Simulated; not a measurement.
# TePtS (model structure): convergence and level of theory in optics, part 2 of 2

How far do the settings move the optical read-outs of TePtS (model structure)? The cell was made here by substitution or stacking, whether or not such a phase is known.

DFT, PBE, plane-wave PAW, default files, scalar-relativistic, independent-particle optical response without local fields.

So far. Step 4 (Scissors of 1 eV): The static polarisability goes from 9.84 to 6.85 Å, the least direct gap goes from 1.26 to 2.26 eV, the onset goes from 1.26 to 2.26 eV and the strongest peak, at 5.85 eV before, now lies at 2.50 eV, at about the same cost. Step 6 (Spin-orbit coupling): The static polarisability hardly moves (9.840 to 9.860 Å), the least direct gap goes from 1.26 to 1.09 eV, the onset goes from 1.26 to 1.09 eV and the strongest peak goes from 5.85 to 5.63 eV, at 6.0 times the base run's time.

## Step 7: Functional LDA (continued)

The absorbance of the free sheet has structure finer than the step of the table below, so its rows give means over 0.25 eV, whole bins alone (the curve runs from 0 to 10 eV). Peaks (eV: height): base run 1.500: 14.0, 2.750: 15.6, 3.700: 9.35, 4.750: 8.12, 5.850: 17.7, 9.100: 8.40; functional LDA 1.450: 14.2, 2.700: 15.5, 3.650: 9.40, 4.700: 8.23, 5.750: 17.1, 9.000: 8.10.

The runs together. Absorbance of the free sheet against photon energy; means over each step:

```
photon energy (eV)  base run (%)  functional LDA (%)
              0.75             0              1.1e-4
              1.00         0.207               0.997
              1.25          7.62                10.4
              1.50          13.3                13.5
              1.75          12.8                12.7
              2.00          11.9                11.5
              2.25          10.4                10.1
              2.50          11.8                12.3
              2.75          14.8                14.7
              3.00          13.5                12.9
              3.25          8.89                8.13
              3.50          7.19                7.63
              3.75          8.67                8.39
              4.00          6.53                6.51
              4.25          6.84                7.21
              4.50          6.64                6.84
              4.75          7.09                7.00
              5.00          5.64                7.61
              5.25          11.2                11.9
              5.50          14.0                15.4
              5.75          16.5                16.5
              6.00          14.7                13.5
              6.25          12.7                12.8
              6.50          13.5                13.0
              6.75          11.5                10.8
              7.00          7.48                7.14
              7.25          6.27                5.78
              7.50          5.86                5.71
              7.75          5.82                5.62
              8.00          5.23                5.33
              8.25          5.81                6.02
              8.50          5.55                5.44
              8.75          6.83                6.98
              9.00          7.84                7.94
              9.25          7.68                7.47
              9.50          7.58                7.80
              9.75          7.51                7.30
```

The static polarisability goes from 9.84 to 10.6 Å, the least direct gap goes from 1.26 to 1.19 eV, the onset goes from 1.26 to 1.19 eV and the strongest peak goes from 5.85 to 5.76 eV, at about the same cost.

## Step 8: Uniaxial strain, x +2.0 %

How does the response follow a deformation of the cell?

This step: DFT, PBE, plane-wave PAW, default files, scalar-relativistic, independent-particle optical response without local fields.

Contents of input.yaml:

```yaml
crystal:
  lattice:
    - [3.8855290888, -2.9e-09, 0.0]
    - [-1.9427645418, 3.2989871564, 0.0]
    - [0.0, 0.0, 28.9357941462]
  atoms:
    - { symbol: Pt, position: [0.3333333333, 0.6666666667, 0.3259597467] }
    - { symbol: Te, position: [0.0, 0.0, 0.276305761] }
    - { symbol: S, position: [0.6666666667, 0.3333333333, 0.367006632] }
  periodic: [true, true, false]
kpoints:
  mp_grid: { grid: [8, 8, 1] }
scf:
  occupations: { method: fixed }
hamiltonian:
  xc: pbe
  pseudopotentials: { kind: paw }
output:
  optics:
    e_range: [0, 10]
    de: 0.05
    sigma: 0.1
    nscf_kmesh: { grid: [14, 14, 1] }
    bands: { spectra_wanted_up_to: 10 }
```

On the command line:

```bash
> dft run input.yaml --threads 4 --pin off --max-ram 8192MiB --backend cpu --events-out ev --progress --plain --runs-dir out
```

Wall time 40 s (4 threads of AMD EPYC 9R45, shared host); peak memory 1.9 GiB.

Numbers from this step:

| Quantity | Value |
| --- | --- |
| static polarisability along x | 10.48 Å |
| onset (0.5 % absorbance, or the direct gap if higher) | 1.167 eV |
| strongest absorbance peak | 5.759 eV |
| peak absorbance | 17.28 % |
| least direct gap on the mesh | 1.167 eV |
| bands summed | 52 |
| spectra valid up to | 14.60 eV |
| program's estimate of the k-sum error in Im epsilon | 0.12 % |
| electrons in the f-sum | 19.38 |

The atoms keep their fractional positions in the strained cell; they aren't relaxed.

The static polarisability goes from 9.84 to 10.5 Å, the least direct gap goes from 1.26 to 1.17 eV, the onset goes from 1.26 to 1.17 eV and the strongest peak goes from 5.85 to 5.76 eV, at 1.9 times the base run's time.

## Step 9: Runs side by side

Missteps, static runs and runs along another axis are left out of this table.

Times are for 4 threads of AMD EPYC 9R45, shared host. Results by setting:

```
no.                        run  static polarisability along x (Å)  onset (0.5 % absorbance, or the direct gap if higher) (eV)  strongest absorbance peak (eV)     time  memory (GiB)
  1                   spectrum                              9.840                                                       1.259                           5.847     21 s           1.4
  2           scissors of 1 eV                              6.848                                                       2.259                           2.499     20 s           1.4
  3        spin-orbit coupling                              9.860                                                       1.090                           5.631  2.1 min           3.0
  4             functional LDA                              10.55                                                       1.193                           5.762     21 s           1.4
  5  uniaxial strain, x +2.0 %                              10.48                                                       1.167                           5.759     40 s           1.9
```

## Step 10: Results

```yaml
static_polarisability_along_x: 9.84 Å
onset_0p5_absorbance_or_the_direct_gap_if_higher: 1.26 eV
strongest_absorbance_peak: 5.85 eV
peak_absorbance: 17.7 %
```

The static polarisability, missteps apart, moves most in “scissors of 1 eV” (-30 %), “functional LDA” (+7 %) and “uniaxial strain, x +2.0 %” (+6 %). It changes by under 1 % in “spin-orbit coupling”. Lines 0.1 eV wide carry a tail of absorption under the direct gap, past the threshold already at 1.09 eV. Across the runs of step 9 the static polarisability along x runs from 6.85 Å (scissors of 1 eV) to 10.6 Å (functional LDA), while the wall time spans a factor of 6.2. Excitons and phonon-assisted transitions are missing, and so are local fields; PBE gaps are as a rule too small, which pulls the onset down and the polarisability up. In the base run ε includes the program's bounded estimate of what the bands above those summed add. Spin-orbit coupling is left out of the base run although heavy atoms are present. In the base run the cell is 28.9 Å high, and the in-plane polarisability is (ε − 1) times that height over 4π; a run in another cell uses its own height.

[Logs are printed without paths, hosts, clocks, repeated set-up lines and the standing remarks that a program may print on its own settings, such as how far it seeks lower states.]

[Hosts, paths, dates, database ids (printed as entryN), source tags and the programs' standing remarks are cut or masked in the printed files.]
